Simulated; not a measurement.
# In2O3 (R-3c): C_In, q = +1, part 2 of 2

Aim: the structure, spin and electronic states of C_In in In2O3 (R-3c) with charge +1. The model is a cell of 80 host atoms with 1 In taken out and 1 C put in.

Plane-wave PAW DFT, r2SCAN; relaxation and single points of a defect supercell at fixed charge in a uniform background.

So far: Starting point; Relaxation, r2SCAN.

### 2. Relaxation, r2SCAN (continued)

Level of this step: plane-wave PAW DFT, r2SCAN; relaxation of all atoms of a defect supercell at fixed charge in a uniform background; PAW set soft_1.

The steps of the relaxation:

```tsv
step	energy less that of the first step (eV)	largest force component (eV/Å)
1	0.0000	2.0668
2	-2.3674	2.1021
3	-4.2144	3.0073
4	-6.5685	5.0774
5	-8.7215	5.1616
6	-10.2691	2.7135
7	-11.2493	1.1906
8	-11.3378	0.4229
9	-11.4363	0.0977
10	-11.4382	0.0287
11	-11.4385	0.0106
```

The atoms that moved most (Å, from the sites as typed, ahead of the random displacement, the mean shift of all atoms taken out):

```tsv
atom	dx	dy	dz	length
C2	0.000	0.000	0.900	0.900
O50	-0.638	0.130	0.047	0.653
O19	0.432	0.488	0.047	0.653
O28	0.206	-0.618	0.047	0.653
O45	0.051	0.118	-0.173	0.215
O16	0.077	-0.103	-0.173	0.215
O27	-0.127	-0.015	-0.173	0.215
In1	0.000	0.000	0.167	0.167
```

The largest force component ends at 0.0106 eV/Å, within the tolerance of 0.02 eV/Å. The energy fell by 11.44 eV, counted from the randomly displaced start.

Neighbours of C2 at the end:

```tsv
atom	distance (Å)
O28	1.300
O19	1.300
O50	1.300
O36	3.112
O67	3.112
O55	3.112
O27	3.166
O45	3.167
O16	3.167
```

Among the atoms that came to bonding distance: O19–C2 1.30 Å (from 2.13); O28–C2 1.30 Å (from 2.13); O50–C2 1.30 Å (from 2.13).

### 3. Levels and charges at this geometry

Defect states can disperse in a cell of this size, so the energy is taken again at a 2×2×2 shifted mesh, on the relaxed structure. This run also reports how far each state near the gap is spread.

The sampling is now a 2×2×2 shifted mesh.

The input, qp1.point/input.yaml:

```yaml
crystal:
  checkpoint: "../qp1.relax.run"
  host: checkpoint
total_charge: 1
basis:
  ecutwfc: 500
  xc_grid: 2
hamiltonian:
  xc: r2scan
  pseudopotentials: { kind: paw, paw: { folder: soft_1 } }
kpoints:
  mp_grid: { grid: [2, 2, 2], shift: [0.5, 0.5, 0.5] }
scf:
  occupations: { method: fermi_dirac, width: 0.01 }
  max_iter: 80
output:
  forces: true
  eigenvalues: true
  charged_corrections:
    epsilon: [5.22, 5.22, 4.98]
    static_epsilon: [12.14, 12.14, 15.15]
    defect_position: [0.428533, 0.428533, 0.428533]
  eigenstates: { localisation: true }
  populations: true
  band_densities: [{ bands: [v1, v1] }, { bands: [c1, c1] }]
  write_density: true
  write_potential: true
  volumetric_format: npy
checkpoint:
  read: "../qp1.relax.run"
  write: "../qp1.point.run"
  compress: false
  write_wavefunctions: false
  write_every: 100000
```

The run is started by

```
$ dft run input.yaml --threads 4 --pin off --max-ram 15073MiB --backend cpu --events-out ev --progress --plain --runs-dir out
```

Numbers of over 12 decimals in the logs are rounded to 6 here.

The log of the run:

```text
[...]
crystal.checkpoint: the structure is that of <dir>, a `relax` run, at its step 11: its result, under r2scan at a charge of 1 e; 80 atoms read, 0 with a starting moment; crystal.structure_sha256 for this input is
[...]
Crystal: 80 atoms, lattice volume = 1020.616 Å³
Basis set: ecut = 500 eV, 25859 PW (Γ), exchange–correlation on 180×180×180 points (8 copies of the dense FFT grid, shifted against one another)
Bands: 427, of which v1, the nominal top of the filled ones, is band 347 counted from 1 (346 counted from 0)
Symmetry: 1 space group operations
[...]
k-points: 4 of 8 (time reversal used)
[...]
Stability of the state it starts from, as read at its close in the unpolarized treatment: not read negative (Ritz values of 1 − χ₀K, real part plus size of imaginary part, from 1.1 to 1.9, by its mixing steps under no symmetry)
[...]
SCF iter   7: F=-201540.003730 eV  HF=-201540.003730 eV  |F-HF|=3.17e-9  |Δ(HF+E_count)|=   1.72e-8  Δρ=9.71e-7  dr2=1.10e-8  dr2_τ=7.84e-10  ethr=1.44e-11  ⟨swp⟩=9.8  Hψ=10903  notcnv=0
SCF 1 converged in 7 iterations: F = -201540.003730 eV  dr2 = 1.10e-8
[...]
SCF converged after 7 iterations
Free energy (F): -201540.003730 eV
[...]
Internal energy: -201540.003730 eV  (E = F + TS)
E sigma→0 (E₀):  -201540.003730 eV
Fermi energy:    9.465735 eV
[...]
--- Forces (eV/Å), atoms counted from 1 ---
  atom   1  In    -0.00027720    -0.00120604     0.00421800
  atom   2  C      0.00226359    -0.00298826     0.00092423
  [... 13 atoms left out ...]
  atom  16  O     -0.00675783     0.01365124     0.00776383
  [... 2 atoms left out ...]
  atom  19  O     -0.01263109    -0.00723374     0.00005426
  [... 7 atoms left out ...]
  atom  27  O      0.01481523    -0.00180104     0.00745961
  atom  28  O     -0.00084526     0.01583240    -0.00039214
  [... 5 atoms left out ...]
  atom  34  In    -0.00244804     0.00162573     0.00313419
  [... 10 atoms left out ...]
  atom  45  O     -0.00765314    -0.01278179     0.00830683
  [... 4 atoms left out ...]
  atom  50  O      0.01176950    -0.00675134    -0.00002507
  [... 3 atoms left out ...]
  atom  54  In    -0.00026651    -0.00323527     0.00241750
  [... 26 atoms left out ...]
  max |Σ_I F_I| component: 1.32e-4 eV/Å
[...]
F Makov-Payne    = n/a  (the rows are of the electrons' constant alone; dft place-levels tells what screens the charge)
[...]
--- Band table (eV) ---
[...]
[... further k-points left out ...]
--- Löwdin populations: 80 sites ---
  site symbol       q [e]
     0     In     11.7177
     1      C      3.2173
  [... 13 atoms left out ...]
    15      O      6.7923
  [... 2 atoms left out ...]
    18      O      6.4733
  [... 7 atoms left out ...]
    26      O      6.7923
    27      O      6.4733
  [... 5 atoms left out ...]
    33     In     11.7267
  [... 10 atoms left out ...]
    44      O      6.7923
  [... 4 atoms left out ...]
    49      O      6.4734
  [... 3 atoms left out ...]
    53     In     11.7267
  [... 26 atoms left out ...]
  spilling = 0.003781 (of n_electrons = 694.000000)
--- Band densities, each state counted as filled ---
  window                                       electrons  max residual (eV)  cut levels
  bands: [v1, v1]                               2.000000             2.6e-9           0
  bands: [c1, c1]                               2.000000             7.7e-5           0
```

The job ended after 4.4 min (4 threads of Arm Neoverse V1, shared host; peak memory 9.4 GiB; 17 min of CPU time).

Under r2SCAN at a 2×2×2 shifted mesh the largest force component on this structure is 0.03 eV/Å.

From eigenstates.tsv, first k-point; energies on the run's zero. The participation number counts the atoms that a state is spread over, of 80; bands count from 0.

```tsv
spin	band	energy (eV)	occupation	participation	largest share on	share
both	341	8.237	2.00	31.7	O39	0.07
both	342	8.335	2.00	8.7	O45	0.20
both	343	8.339	2.00	17.0	O45	0.11
both	344	8.341	2.00	18.7	O27	0.11
both	345	8.533	2.00	6.6	O45	0.23
both	346	8.539	2.00	6.6	O16	0.23
both	347	10.384	0.00	77.0	In71	0.02
both	348	12.132	0.00	77.3	In71	0.02
both	349	13.193	0.00	55.1	In11	0.04
both	350	13.328	0.00	50.7	In21	0.03
both	351	13.373	0.00	31.7	In71	0.11
```

Under r2SCAN at the first k-point of a 2×2×2 shifted mesh, the highest filled state is spread over 7 of 80 atoms, and the lowest empty one, 1.85 eV above it, is spread over 77 of 80 atoms.

Valence electrons by atom (Löwdin), nearest atoms first, with the excess over far atoms of the same element, which can also hold differences between inequivalent host sites (the log counts sites from 0):

```tsv
atom	distance from the centre (Å)	electrons	excess
C2	0.90	3.217	-
O19	1.58	6.473	-0.307
O50	1.59	6.473	-0.307
O28	1.59	6.473	-0.307
O16	2.47	6.792	0.012
O27	2.47	6.792	0.012
O45	2.48	6.792	0.012
In1	2.95	11.718	-0.017
```

Smooth density of the highest filled band in the ac plane at fractional y = 0.429, through the centre, with atoms of C and O and In within 0.45 Å of it.

Ten steps, logarithmic in the rise over the least value, from '0' (0.00 × 1e-2 Å⁻³) to '9' (8.18 × 1e-2 Å⁻³), each cell a mean:
```
000000000000011000000000000000000
000000000000001100000000100000000
000000000000000100000000000000000
000000000000000000000000000000000
000000000000000000000000000000010
100000000000000111000000000000012
110000000000001221000000000000011
233100000000000122000000000000000
122100000122210011100000002210000
000000000145420000000000001210000
000000000024421000000000000000000
000121011000100000000000000000000
000133323320000001100000000000000
000134545542100000110000000000111
000014544664200000010000000000011
000001332344212220000000000000000
000000011012125654200000000000000
000000000000026887531000000000000
210000111100024799852000000000001
331001233231025798643100220000001
121000245543114799851000121000000
000000124543201467864100000000000
000000001222100124554200000000000
000000000010000001122100000000000
```
Columns run along a (11.6 Å), rows up along c (11.6 Å). Atoms in or near the plane, at fractional coordinates: C at (0.46, 0.46), O at (0.27, 0.12), In at (0.43, 0.93), O at (0.34, 0.57), In at (0.93, 0.42), In at (0.93, 0.92).

Smooth density of the lowest empty band in the ac plane at fractional y = 0.429, through the centre, with atoms of C and O and In within 0.45 Å of it.

Ten even steps from '0' (-0.24 × 1e-2 Å⁻³) to '9' (1.48 × 1e-2 Å⁻³), each cell a mean:
```
322111111223211222211111112332124
332111111122210122211111111221002
332222211112221122222222111122211
333222322211222233222222222112222
223233344322211222222222332221112
212223344433211221122112223322112
842222333333221254211111112222114
562122221111111124311111233212112
121122221244211111112221147411111
111122221159721111112222113321111
111122221112331111112222211111222
211111111111122211111122222222222
221111111111124432111111112222122
221111111111123432111111111221001
222111111111111221111112111122111
322211222221111111111122222112222
222211222222111111111122332221112
211111122222211111111112233221122
521111112222211232111111122222125
542111113321111245311211244211112
121122113652111123311221247411111
111222211343111111111222123321121
222222221111112111111222221122222
222222222222222221111111222233333
```
Columns run along a (11.6 Å), rows up along c (11.6 Å). Atoms in or near the plane, at fractional coordinates: C at (0.46, 0.46), O at (0.27, 0.12), In at (0.43, 0.93), O at (0.34, 0.57), In at (0.93, 0.42), In at (0.93, 0.92).

Electrostatic potential energy in the ac plane at fractional y = 0.429, through the centre, with atoms of C and O and In within 0.45 Å of it. With pseudopotentials it is smooth inside the atoms' cores, unlike the true potential.

Values in eV, 13 rows by 16 columns, each cell a mean:
```
  5  14  14  13  12  -4 -25 -21   3  14  14  13  12  -4 -25 -20
 -9  11  13  10   9   9  -9 -22  -8  11  13  10   9   9 -11 -23
  6  12  12   7   0   5  11   7   7  12  13   7  -2   5  11   6
 -9  11  13  11   6   5  11   2  -7  11  14  12   4   5  11   3
  4   8  11  13   9  -4  10  13   5   9  11  12 -10  -1  13  14
 14  12  11  12  12 -12 -12   9  13  12  11  12  10   5  10  13
 11  14  14  14  15  13  -2 -22  -1  13  14  13  12  -3 -18  -6
 -5  13  14  12  13  15  12  -4  -6  10  13  12  11   3 -22 -25
 -3  11  13   8   1   9  14  14  13  13  12   6   1   8   4  -9
  5  13  14  11   1   1  11  12  13  14  14   9  -3   1  11   4
-10   9  13  11  -5   7  12   6  -9   9  12  11  -6   6  12   6
 13  10   9  12  -4  -2  13  15  12   9   8  12  -1   0  13  14
 14  13  12  12  11   2  -4   7  14  13  12  12  11   3  -2   8
```
Columns run along a (11.6 Å; values clipped at the 3rd and 97th percentile), rows up along c (11.6 Å). Atoms in or near the plane, at fractional coordinates: C at (0.46, 0.46), O at (0.27, 0.12), In at (0.43, 0.93), O at (0.34, 0.57), In at (0.93, 0.42), In at (0.93, 0.92).

### 4. What came out

| Item | Value |
| --- | --- |
| charge | +1 |
| total moment | none, the run has no spin polarisation |
| energy gained in the first finished relaxation of this state as set up | 11.44 eV, from the randomly displaced start |
| largest displacement from the ideal sites | 0.90 Å |
| neighbours of C2 | O 1.30, O 1.30, O 1.30, O 3.11, O 3.11, O 3.11, O 3.17, O 3.17, O 3.17 Å |
| move of C2 off its site | 0.90 Å |
| highest filled state at the first k-point | spread over 7 of 80 atoms |
| lowest empty state at the first k-point | 1.85 eV above it, spread over 77 of 80 atoms |

In words: At charge +1 the cell relaxes by 11.44 eV from its start (a figure that depends in part on that start) in its first finished relaxation; after the last one (r2SCAN) atoms stand up to 0.90 Å from the ideal sites; at the first k-point the highest filled state is spread over 7 of 80 atoms and the lowest empty one lies 1.85 eV above it. The energy fell by 11.438 eV from the randomly displaced start; against the sites as typed, C2 ends farthest off, by 0.90 Å, once the mean shift is taken out. C2 ends 0.90 Å from where it was put, so the defect's name tells the start alone. Limits: r2SCAN makes the gap too small and tends to spread out bound carriers; spin–orbit coupling, which can matter with heavy atoms, is left out.

[Logs are printed without paths, hosts, clocks, repeated set-up lines and the standing remarks that a program may print on its own settings, such as how far it seeks lower states.]

[Hosts, paths, dates, database ids (printed as entryN), source tags and the programs' standing remarks are cut or masked in the printed files.]

[A defect's name tells the site on which it was built; relaxed atoms can leave that site.]

[For some hosts the program warned that the k-mesh of the response run may be too coarse for force constants and the static dielectric constant; such warnings are not shown here.]
